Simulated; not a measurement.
# Simulated XPS, UPS and emission spectra of Pm

Aim: the valence spectrum of Pm from He I to hard X-rays, and which orbitals make each feature.

Method: DFT, PBEsol, plane-wave PAW, default files, scalar-relativistic.

In doubt: too few empty bands were carried, so the values of those runs are not to be relied on; a part-filled 4f shell, where there is one, can sit in one of many states, so energies may not be the lowest and differences between runs may mislead; derivatives with an open 4f shell can jump between states, which bears on forces and vibrations.

## (1) The starting structure

Symmetry: P6_3/mmc, No. 194, hexagonal system. The conventional cell has a = 3.676 Å, b = 3.676 Å, c = 11.799 Å, α = 90.00°, β = 90.00°, γ = 120.00°. Pm has 12 Pm at 3.63 to 3.68 Å nearest. Pm has 12 Pm at 3.63 to 3.68 Å nearest.

## (2) Self-consistent run, DOS and bands

The base run gives the projected DOS, from which the spectra are built. The DOS is taken on a denser mesh than the density.

Input file input.yaml:

```yaml
crystal:
  lattice:
    - [3.6761810624, 0.0, 0.0]
    - [-1.8380905312, 3.183666189, 0.0]
    - [0.0, 0.0, 11.79911146]
  atoms:
    - { symbol: Pm, position: [0.6666666667, 0.3333333333, 0.75], spin: 4.0 }
    - { symbol: Pm, position: [0.0, 0.0, 0.5], spin: 4.0 }
    - { symbol: Pm, position: [0.3333333333, 0.6666666667, 0.25], spin: 4.0 }
    - { symbol: Pm, position: [0.0, 0.0, 0.0], spin: 4.0 }
magnetization:
  spin_polarized: true
kpoints:
  mp_grid: { grid: [12, 12, 4] }
  band_path:
    path:
      - [[0.0, 0.0, 0.0], [0.5, 0.0, 0.0], [0.333333, 0.333333, 0.0], [0.0, 0.0, 0.0], [0.0, 0.0, 0.5], [0.5, 0.0, 0.5], [0.333333, 0.333333, 0.5], [0.0, 0.0, 0.5]]
      - [[0.5, 0.0, 0.5], [0.5, 0.0, 0.0]]
      - [[0.333333, 0.333333, 0.5], [0.333333, 0.333333, 0.0]]
    npoints: 10
scf:
  occupations: { method: fermi_dirac, width: 0.05 }
  n_extra_bands: 12
hamiltonian:
  xc: pbesol
  pseudopotentials: { kind: paw }
output:
  forces: true
  stress: true
  dos:
    projected: true
    de: 0.05
    e_range: [-30, 12]
    nscf_kmesh: { grid: [18, 18, 6] }
  fatbands: true
```

Command:

```console
> dft run input.yaml --threads 2 --pin off --max-ram 4096MiB --backend cpu --events-out ev --progress --plain --runs-dir out
```

Numbers of over 12 decimals in the logs are rounded to 6 here.

The program printed:

```text
Warning: the band count 42 (scf.n_extra_bands) hosts the net moment |M| = 16.0000 μB (N_el = 60) but caps the reachable moment at 2·n_bands − N_el = 24.0000 μB, below the 46 bands that the automatic rule leaves for it — a moment growing past the seed, or the majority channel's smearing tail, pins there with fewer empty majority states than that count leaves; raise or omit scf.n_extra_bands unless the cap is intended
Warning: where an SCF of this run starts from atoms to list the orders of its open shells, Pm (sites 0, 1, 2, 3, from 0) starts with 4.20 μB on its 4f shell, in the place of the 4.00 μB that the deck gives it: an open f shell starts with all that it can hold by Hund's first rule. To start from spheres of the given moment, type scf.initial_density.shell_occupations: []
Pm: projections on atomic orbitals take those of the free atom [Kr 4d10] 4f5 5s2 5p6 5d0 6s2, of charge +0.00 (hamiltonian.pseudopotentials.projection_atoms); the dataset's partial waves leave at most 2.4e-5 of an orbital's norm unspanned inside its sphere
scf.n_extra_bands = 12 over 30 filled bands (N_el = 60.0): the run solves 42 bands
Engine: dft, aarch64-unknown-linux-gnu
Pseudopotentials: kind: paw
Pseudopotential: Pm, paw, valence charge 15, recommended cutoff 590 eV (normal), Pm.paw
Functional definition: PBEsol
  exchange = pbesol_x
  correlation = pbesol_c
Crystal: 4 atoms, lattice volume = 138.094 Å³
Basis set: ecut = 590 eV, 4565 PW (Γ), exchange–correlation on 72×72×216 points (8 copies of the dense FFT grid, shifted against one another)
Bands: 42, of which v1, the nominal top of the filled ones, is band 30 counted from 1 (29 counted from 0)
Symmetry: 24 space group operations
Space group: P63/mmc (ITA 194), of the structure as read, at distance tolerance 5.2e-5 Å
Magnetic group: BNS 194.263 (UNI 1493), of the structure as read, at distance tolerance 5.2e-5 Å
k-points: 57 of 576
Non-local potential: Pm, projectors of the file, l = 0: 3, l = 1: 3, l = 2: 3, l = 3: 4
PAW form: soft (Blöchl's): semilocal exchange-correlation on the pseudo side does not see the compensation charge
PAW frozen core: Pm, as the file was generated: its core relaxes under this functional
PAW one-centre angular grid: Pm, 590 points (default); XC on 64 Gauss nodes
Initial density: superposition of atomic densities (chi_scale 0.1, normalization cell)
Starting moments: Σ|m| = 16 μB on 4 of 4 sites
Initial wavefunctions: pseudopotential atomic-orbital guess
Functional: x = pbesol(κ = 0.804, μ = 0.123457), c = pbesol(β = 0.046)
iter 1 solved again at ethr=1.44e-3 eV; its pass at ethr=3.10e-3 eV (dr2=8.62e-1 eV) is discarded
SCF iter   1: F=—  HF=-30695.988444 eV  |F-HF|=—  |Δ(HF+E_count)|=         —  Δρ=2.73e-2 (↑2.73e-2 ↓2.56e-2)  dr2=8.52e-1  dr2_m=5.22e-1  M=12.341 μB ∫|m|=18.033 μB  β_m=0.30  ethr=1.44e-3  ⟨swp⟩=1.0  Hψ=23536  notcnv=0
Mixer restart at iter 1: flushing history
preconditioner: auto → Kerker (q_TF=auto, 2.374 Å⁻¹)  [metal: Δε(μ)=0.000 eV  Ē_g=11.766 eV  σ=0.050 eV  W_gap=0.00  n_scr=38 (ndim 8)  ℏωp=22.8 eV  f_vac=0.000  D(μ)=49.83/eV (n_scr^D=1254)]
spin=Collinear: Kerker preconditioning applied to the charge; magnetization (m = ρ↑ − ρ↓) channel mixes plain (no charge-response kernel on spin).
SCF iter   2: F=—  HF=-30699.855859 eV  |F-HF|=—  |Δ(HF+E_count)|=    3.87e0  Δρ=2.38e-2 (↑2.38e-2 ↓8.23e-3)  dr2=2.40e-1  dr2_m=2.39e-1  M=13.784 μB ∫|m|=18.111 μB  β_m=0.44  ethr=1.42e-3  ⟨swp⟩=3.7  Hψ=10159  notcnv=0  defer=5
SCF iter   3: F=—  HF=-30701.853799 eV  |F-HF|=—  |Δ(HF+E_count)|=         —  Δρ=5.45e-2 (↑5.45e-2 ↓4.94e-3)  dr2=2.51e-1  dr2_m=9.53e-1  M=15.097 μB ∫|m|=18.101 μB  β_m=1.00  ethr=3.99e-4  ⟨swp⟩=4.9  Hψ=13253  notcnv=0  defer=77  κ⁻¹=1.0e0(r=1)
SCF iter   4: F=—  HF=-30703.025073 eV  |F-HF|=—  |Δ(HF+E_count)|=    1.17e0  Δρ=3.68e-2 (↑3.68e-2 ↓7.95e-3)  dr2=8.55e-2  dr2_m=4.75e-1  M=17.494 μB ∫|m|=17.855 μB  β_m=0.44  ethr=8.33e-5  ⟨swp⟩=6.8  Hψ=19191  notcnv=1  defer=223
SCF iter   5: F=—  HF=-30703.352021 eV  |F-HF|=—  |Δ(HF+E_count)|=   3.27e-1  Δρ=2.77e-2 (↑2.77e-2 ↓7.81e-3)  dr2=4.47e-2  dr2_m=2.91e-1  M=18.393 μB ∫|m|=18.410 μB  β_m=0.45  ethr=8.33e-5  ⟨swp⟩=4.8  Hψ=10577  notcnv=1  defer=203
SCF iter   6: F=—  HF=-30703.852667 eV  |F-HF|=—  |Δ(HF+E_count)|=   5.01e-1  Δρ=9.03e-3 (↑9.03e-3 ↓4.57e-3)  dr2=7.02e-3  dr2_m=4.18e-2  M=19.995 μB ∫|m|=19.995 μB  β_m=0.74  ethr=7.45e-5  ⟨swp⟩=6.5  Hψ=16469  notcnv=0  defer=239
SCF iter   7: F=—  HF=-30703.948602 eV  |F-HF|=—  |Δ(HF+E_count)|=   9.59e-2  Δρ=6.38e-3 (↑6.38e-3 ↓2.47e-3)  dr2=5.81e-3  dr2_m=1.94e-2  M=20.626 μB ∫|m|=20.627 μB  β_m=0.80  ethr=1.17e-5  ⟨swp⟩=6.3  Hψ=15350  notcnv=0  defer=173
SCF iter   8: F=—  HF=-30703.892786 eV  |F-HF|=—  |Δ(HF+E_count)|=   5.58e-2  Δρ=1.09e-2 (↑1.09e-2 ↓1.87e-3)  dr2=3.62e-2  dr2_m=4.14e-2  M=20.868 μB ∫|m|=20.868 μB  β_m=0.60  ethr=9.68e-6  ⟨swp⟩=6.4  Hψ=13887  notcnv=0  defer=171  recentre
[...]
SCF iter  36: F=—  HF=-30704.016698 eV  |F-HF|=—  |Δ(HF+E_count)|=   3.49e-7  Δρ=3.11e-4 (↑3.11e-4 ↓9.15e-7)  dr2=7.41e-6  dr2_m=3.07e-5  M=21.344 μB ∫|m|=21.344 μB  β_m=0.12  ethr=1.16e-11  ⟨swp⟩=3.7  Hψ=10557  notcnv=0  defer=134
SCF iter  37: F=—  HF=-30704.016698 eV  |F-HF|=—  |Δ(HF+E_count)|=   3.05e-8  Δρ=3.17e-4 (↑3.17e-4 ↓1.11e-6)  dr2=7.63e-6  dr2_m=3.18e-5  M=21.345 μB ∫|m|=21.345 μB  β_m=0.06  ethr=1.16e-11  ⟨swp⟩=4.3  Hψ=10942  notcnv=0  defer=134
SCF iter  38: F=—  HF=-30704.016686 eV  |F-HF|=—  |Δ(HF+E_count)|=   1.23e-5  Δρ=2.73e-4 (↑2.73e-4 ↓9.02e-6)  dr2=7.68e-6  dr2_m=2.37e-5  M=21.345 μB ∫|m|=21.345 μB  β_m=0.10  ethr=1.16e-11  ⟨swp⟩=7.3  Hψ=15752  notcnv=0  defer=134
SCF iter  39: F=—  HF=-30704.016694 eV  |F-HF|=—  |Δ(HF+E_count)|=   8.11e-6  Δρ=2.18e-4 (↑2.18e-4 ↓9.62e-6)  dr2=5.05e-6  dr2_m=1.51e-5  M=21.336 μB ∫|m|=21.336 μB  β_m=0.67  ethr=1.16e-11  ⟨swp⟩=6.5  Hψ=17687  notcnv=0  defer=134
SCF iter  40: F=—  HF=-30704.016558 eV  |F-HF|=—  |Δ(HF+E_count)|=   1.37e-4  Δρ=3.98e-4 (↑3.98e-4 ↓2.01e-5)  dr2=2.73e-5  dr2_m=5.06e-5  M=21.330 μB ∫|m|=21.330 μB  β_m=0.68  ethr=1.16e-11  ⟨swp⟩=9.2  Hψ=18063  notcnv=2  defer=134  recentre
SCF iter  41: F=—  HF=-30704.016674 eV  |F-HF|=—  |Δ(HF+E_count)|=   1.16e-4  Δρ=2.16e-4 (↑2.16e-4 ↓1.82e-5)  dr2=6.47e-6  dr2_m=1.49e-5  M=21.332 μB ∫|m|=21.333 μB  β_m=0.92  ethr=1.16e-11  ⟨swp⟩=8.2  Hψ=15947  notcnv=2  defer=134
SCF iter  42: F=—  HF=-30704.016691 eV  |F-HF|=—  |Δ(HF+E_count)|=   1.71e-5  Δρ=1.22e-4 (↑1.22e-4 ↓7.84e-6)  dr2=3.01e-6  dr2_m=4.79e-6  M=21.339 μB ∫|m|=21.339 μB  β_m=0.87  ethr=1.16e-11  ⟨swp⟩=6.3  Hψ=16986  notcnv=0  defer=134
SCF iter  43: F=—  HF=-30704.016708 eV  |F-HF|=—  |Δ(HF+E_count)|=   1.74e-5  Δρ=2.12e-5 (↑2.12e-5 ↓4.43e-6)  dr2=3.91e-8  dr2_m=1.60e-7  M=21.342 μB ∫|m|=21.342 μB  β_m=0.94  ethr=1.16e-11  ⟨swp⟩=7.5  Hψ=15318  notcnv=2  defer=134
SCF iter  44: F=—  HF=-30704.016708 eV  |F-HF|=—  |Δ(HF+E_count)|=   9.71e-8  Δρ=1.02e-5 (↑1.02e-5 ↓1.18e-6)  dr2=2.57e-8  dr2_m=3.42e-8  M=21.343 μB ∫|m|=21.343 μB  β_m=0.97  ethr=1.16e-11  ⟨swp⟩=4.6  Hψ=11836  notcnv=0  defer=134
SCF iter  45: F=-30704.016708 eV  HF=-30704.016708 eV  |F-HF|=1.33e-9  |Δ(HF+E_count)|=   1.85e-7  Δρ=2.46e-6 (↑2.46e-6 ↓1.49e-7)  dr2=1.97e-9  dr2_m=1.93e-9  M=21.344 μB ∫|m|=21.344 μB  ethr=1.16e-11  ⟨swp⟩=13.7  Hψ=29739  notcnv=0
SCF 1 converged in 45 iterations: F = -30704.016708 eV  dr2 = 1.97e-9
  greatest PAW one-centre occupation: 0.969 electrons in one spin orbital (limit 2), on the Pm atom at site 3 (counted from 0), in its partial waves of l = 0
WARN: the bands leave out some 1.082e0 electrons a cell, over the threshold 1e-3 (by scf.eigensolver.empty_state_threshold): the first level above them, at 11.2468 eV, would hold 8.240e-1 of 1 at k-index 1 (spin ↑), k = (0.0000, 0.0000, 0.2500) — raise scf.n_extra_bands (try 59 bands in all)
NSCF: frozen V_eff on 93 k-points
NSCF: frozen V_eff on 148 k-points
SCF converged after 45 iterations
Magnetization: 21.3439 μB (40.6720 up, 19.3280 down)
Absolute magnetization: 21.3440 μB (∫|ρ↑−ρ↓|, with the PAW one-centre terms)
Spin contamination: 0.0308 ħ² per cell (⟨S²⟩ above its minimum at these occupations)
Per-site moments (μB) at R_I (Å): [(4.943549, 1.499025), (4.965444, 1.499025), (4.943549, 1.499025), (4.965444, 1.499025)]
Free energy (F): -30704.016708 eV
Harris-Foulkes:  -30704.016708 eV  (|F-HF|=1.33e-9)
Internal energy: -30703.879370 eV  (E = F + TS)
E sigma→0 (E₀):  -30703.948039 eV
Entropy (-TS):   -0.137339 eV (-34.335 meV/atom)
Fermi energy:    11.323965 eV
--- Per-component energies (eV) ---
  E_band       = -73.007396
  E_kinetic    = 1369.824712
  E_local      = -5643.899761  (includes V_loc(G=0)·N_el)
  E_nonlocal   = 2059.326358
  E_hartree    = 1895.312547
  E_xc         = -2207.486213
  E_vxc        = -783.782660  (∫ρ·V_xc dr)
  E_paw        = -22429.447834  (= ΣΔE_a, less E_core_relax)
  E_vpaw       = -865.101508  (= ΣTr[D̂ρ^β], less what the cores' own moments, if any, meet on the grid)
  E_core_relax = -0.111438  (the energy of the cores' relaxation)
  E_aug_tail   = -0.001627  (compensation charges beyond the density's cutoff)
  E_ewald      = -5747.396113
  E_smearing   = -0.137339  (= −TS)
  E_closure    = -0.000000  (closes the sum)
  Σ components = -30704.016708   (vs F -30704.016708, Δ=0.00e0)
--- Forces (eV/Å), atoms counted from 1 ---
  atom   1  Pm     0.00000000    -0.00000000     0.00000000
  atom   2  Pm     0.00000000     0.00000000     0.00000000
  atom   3  Pm    -0.00000000    -0.00000000     0.00000000
  atom   4  Pm     0.00000000     0.00000000     0.00000000
  max |Σ_I F_I| component: 2.31e-18 eV/Å
--- Stress (GPa, compression-positive) ---
       -1.274692      -0.000000       0.000000
        0.000000      -1.274692       0.000000
        0.000000       0.000000      -1.266302
  P = ⅓ Tr σ = -1.2719 GPa (-12.719 kbar)
--- Band table (eV; the first three rows and the last of 114) ---
  k-point 0 ↑: bands = [... 26 lower, 10.9756, 11.0444, 11.0444, 11.0606, 11.0616, 11.0625, 11.0635, 11.0704, ... 8 higher]
  k-point 1 ↑: bands = [... 26 lower, 11.0056, 11.0346, 11.0346, 11.0457, 11.0531, 11.0610, 11.0629, 11.0710, ... 8 higher]
  k-point 2 ↑: bands = [... 26 lower, 11.0132, 11.0132, 11.0398, 11.0398, 11.0618, 11.0618, 11.0720, 11.0720, ... 8 higher]
  k-point 56 ↓: bands = [... 26 lower, 13.1966, 13.1966, 14.0299, 14.0299, 14.0446, 14.0446, 14.0541, 14.0541, ... 8 higher]
```

The job ended after 5.2 min (2 threads of Arm Neoverse V2, shared host; peak memory 1.6 GiB).

In the SCF lines HF is the Harris–Foulkes energy and dr2 the Hartree energy of the density residual, in eV; the loop may stop once dr2 is under the threshold and the program's other checks hold. Hψ counts applications of the Hamiltonian.

Numbers from this step:

- free energy: -30704.0167 eV
- energy at zero smearing: -30703.9480 eV
- smearing term TS: 0.1373 eV
- Fermi energy: 11.32 eV
- magnetization: 21.34 μB
- absolute magnetization: 21.34 μB
- site moments: 4.944, 4.965, 4.944, 4.965 μB
- symmetry operations: 24
- pressure: -1.272 GPa
- zero of energy: Fermi level
- share of occupied states in no projected shell: 9.00e-4 of the occupied states in the window
- DOS at the Fermi level: 18.76 states/eV/cell

The electronic bands at the labelled points (eV, zero at the Fermi level; # counts the bands kept):

```tsv
point	up #23	up #24	up #25	up #26	down #1	down #2	down #3	down #4
Γ	-0.17	-0.14	-0.14	-0.09	-3.24	-1.74	-1.71	-0.96
halfway	-0.21	-0.10	-0.08	-0.03	-1.85	-0.85	-0.82	0.09
M	-0.03	-0.02	0.00	0.01	-1.10	-1.03	-0.53	-0.21
halfway	-0.07	0.03	0.04	0.06	-0.71	-0.54	0.02	0.35
K	-0.11	0.02	0.13	0.13	0.04	0.04	0.36	0.45
halfway	-0.24	-0.07	-0.06	-0.05	-1.42	-0.58	-0.55	0.49
Γ	-0.17	-0.14	-0.14	-0.09	-3.24	-1.74	-1.71	-0.96
halfway	-0.13	-0.13	-0.12	-0.09	-3.12	-2.28	-1.28	-0.97
A	-0.13	-0.13	-0.09	-0.09	-2.78	-2.78	-1.05	-1.05
halfway	-0.12	-0.12	-0.07	-0.07	-1.56	-1.56	-0.12	-0.12
L	-0.01	-0.01	0.02	0.02	-0.81	-0.81	-0.63	-0.63
halfway	-0.01	-0.01	0.04	0.04	-0.43	-0.43	-0.14	-0.14
H	0.01	0.01	0.13	0.13	-0.07	-0.07	0.59	0.59
halfway	-0.13	-0.13	-0.05	-0.05	-1.19	-1.19	0.14	0.14
A	-0.13	-0.13	-0.09	-0.09	-2.78	-2.78	-1.05	-1.05
jump to L	-0.01	-0.01	0.02	0.02	-0.81	-0.81	-0.63	-0.63
halfway	-0.02	-0.01	-0.01	0.02	-1.01	-0.94	-0.56	-0.36
M	-0.03	-0.02	0.00	0.01	-1.10	-1.03	-0.53	-0.21
jump to H	0.01	0.01	0.13	0.13	-0.07	-0.07	0.59	0.59
halfway	-0.04	0.00	0.13	0.13	-0.02	-0.02	0.43	0.56
K	-0.11	0.02	0.13	0.13	0.04	0.04	0.36	0.45
```

Of the projections kept (Pm s, Pm d, Pm f, not projected), the largest for each band there; the rest of the weight can lie on other orbitals:

```tsv
point	up #23	up #24	up #25	up #26	down #1	down #2	down #3	down #4
Γ	Pm f 0.99	Pm f 0.99	Pm f 0.99	Pm f 1.00	Pm s 1.00	Pm s 0.74	Pm s 0.75	Pm d 0.82
M	Pm f 0.87	Pm f 1.00	Pm f 0.99	Pm f 1.00	Pm d 0.91	Pm d 0.86	Pm d 0.90	Pm d 0.83
K	Pm f 0.89	Pm f 0.88	Pm f 0.84	Pm f 0.84	Pm d 0.92	Pm d 0.92	Pm d 0.84	Pm d 0.86
Γ	Pm f 0.99	Pm f 0.99	Pm f 0.99	Pm f 1.00	Pm s 1.00	Pm s 0.74	Pm s 0.75	Pm d 0.82
A	Pm f 0.99	Pm f 0.99	Pm f 0.97	Pm f 0.97	Pm s 0.96	Pm s 0.96	Pm d 0.67	Pm d 0.67
L	Pm f 1.00	Pm f 1.00	Pm f 0.92	Pm f 0.92	Pm d 0.91	Pm d 0.91	Pm d 0.81	Pm d 0.81
```

The DOS has structure finer than the step of the table below, so its rows give means over 1 eV, whole bins alone (the curve runs from -21.1 to -0.425 eV). Peaks (eV: height): total -19.4: 15.1, -18.7: 22.5, -17.7: 14.7, -17.0: 21.4; Pm 5d -0.5: 5.79; Pm 6s -19.3: 0.194, -17.7: 0.222, -1.8: 0.979.

* holds the states left over by the projection beside any projected weight of its own. DOS against E, zero at the Fermi level; means over each step; values in states/eV/cell:

```tsv
E (eV)	total	Pm 4f	Pm 5d	Pm 6s	Pm 6p*	Pm 5p
-20	0.646	7.2e-4	0.0179	0.00556	0	0.622
-19	11.3	0.00796	0.196	0.0753	0	11.1
-18	3.61	0.00339	0.122	0.0607	0	3.42
-17	8.40	0.00618	0.118	0.0327	0	8.24
-16	0	0	0	0	0	0
-15	0	0	0	0	0	0
-14	0	0	0	0	0	0
-13	0	0	0	0	0	0
-12	0	0	0	0	0	0
-11	0	0	0	0	0	0
-10	0	0	0	0	0	0
-9	0	0	0	0	0	0
-8	0	0	0	0	0	0
-7	0	0	0	0	0	0
-6	0	0	0	0	0	0
-5	0	0	0	0	0	0
-4	0.104	0	0.00217	0.1000	0.00231	0
-3	0.450	7.6e-4	0.0552	0.378	0.0163	0
-2	1.97	0.0421	1.06	0.802	0.0573	0
-1	8.14	3.76	3.52	0.753	0.116	0
```

Simulated valence spectra by photon energy, shown to 13 eV, since a deeper line would dwarf them at some energies; the 100 % can be that line's tail at the edge; this run's widths, added to any smearing of the DOS itself: Gaussian 0.3 eV, Lorentzian 0.1 eV plus 0.08 an eV of depth. Intensity against binding energy, zero at the Fermi level; values in % of the maximum within 13 eV:

```tsv
binding energy (eV)	21.2 eV	100 eV	1253.6 eV	1486.7 eV	5414.7 eV
-1	1.07	0.780	0.851	0.876	1.64
0	40.0	37.3	37.5	37.6	39.2
1	40.6	6.99	9.88	10.7	25.2
2	12.3	0.778	1.94	2.28	10.4
3	1.38	0.239	0.485	0.573	3.68
4	0.373	0.118	0.248	0.297	2.07
5	0.182	0.0717	0.182	0.224	1.68
6	0.113	0.0509	0.172	0.218	1.85
7	0.0778	0.0396	0.180	0.234	2.15
8	0.0568	0.0335	0.201	0.266	2.56
9	0.0434	0.0304	0.236	0.315	3.14
10	0.0342	0.0299	0.289	0.389	3.96
11	0.0277	0.0318	0.369	0.500	5.16
12	-	0.0370	0.497	0.676	7.04
```

Maxima picked by a test of local sharpness, so broad peaks and shoulders can be missing; peaks within 0.45 eV of a curve's cut are left out. Valence peaks, by row:

```tsv
photon energy (eV)	binding energy (eV)	height (% of the maximum within 13 eV)	main shell	its share (%)
21.2	0.4	100	Pm 5d	53.08
100	0.4	100	Pm 4f	99.63
1254	18.8	15.53	Pm 5p	99.23
1254	17.35	15.94	Pm 5p	99.17
1254	0.4	100	Pm 4f	95.21
1487	18.8	21.22	Pm 5p	99.31
1487	17.35	21.78	Pm 5p	99.26
1487	0.4	100	Pm 4f	94
5415	18.8	224.6	Pm 5p	99.71
5415	17.35	230.4	Pm 5p	99.69
5415	0.4	100	Pm 4f	73.82
```

Window up to -0.4 eV. Shell moments, by row:

```tsv
element	shell	occupied states an atom	centre of occupied part (eV)	rms width of occupied part (eV)	centre up to the window's top (eV)	rms width up to the window's top (eV)
Pm	6s	0.6267	-2.832	4.345	-3.082	4.467
Pm	5p	5.837	-18.16	0.908	-18.16	0.908
Pm	6p*	0.07838	-0.97	0.8133	-1.271	0.7681
Pm	5d	1.824	-1.95	4.249	-2.409	4.667
Pm	4f	4.711	-0.3811	0.5886	-0.5319	0.7794
```

Recipe: projected DOS times atomic cross section and asymmetry factor (linear light, 30° from the polarisation), occupied states only, Fermi edge at 300 K, a Lorentzian width of 0.1 eV growing by 0.08 eV per eV of binding energy, and a resolution of 0.3 eV. Curves are cut 10 eV under the photon energy, above any shell that the free atom's threshold puts out of reach, or at the lower edge of the window: 11.2 eV at 21.2 eV, 21.1 eV at 100 eV, 21.1 eV at 1253.6 eV, 21.1 eV at 1486.7 eV and 21.1 eV at 5414.7 eV. A star in tables and legends marks shells that hold the states left over by the projection (0.1 % of the filled ones), a stand-in for orbitals that the files don't project on. Matrix elements of the solid and inelastic losses aren't modelled, nor non-dipole terms, which matter above 3 keV.

Share of each shell in the spectrum's area (%), by photon energy:

```tsv
shell	21.2 eV	100 eV	1253.6 eV	1486.7 eV	5414.7 eV
Pm 5p	0.0	5.3	49.4	56.8	91.2
Pm 5d	71.9	0.8	5.2	5.4	3.1
Pm 4f	27.8	93.7	44.9	37.2	4.4
```

At the Fermi level the DOS is 18.76 states/eV a cell, and on the broadened curves Pm 4f holds 90 % of the total there.

(Continued in part 2 of 3.)

[Logs are printed without paths, hosts, clocks, repeated set-up lines and the standing remarks that a program may print on its own settings, such as how far it seeks lower states.]

[Hosts, paths, dates, database ids (printed as entryN), source tags and the programs' standing remarks are cut or masked in the printed files.]

[Maps of the electrostatic potential energy from the program leave out the sawtooth potential of an applied field or a dipole correction, so their vacuum need not be flat; work functions include it.]

[Peak lists hold at most the 14 tallest peaks of each spectrum; further lines can be left out.]
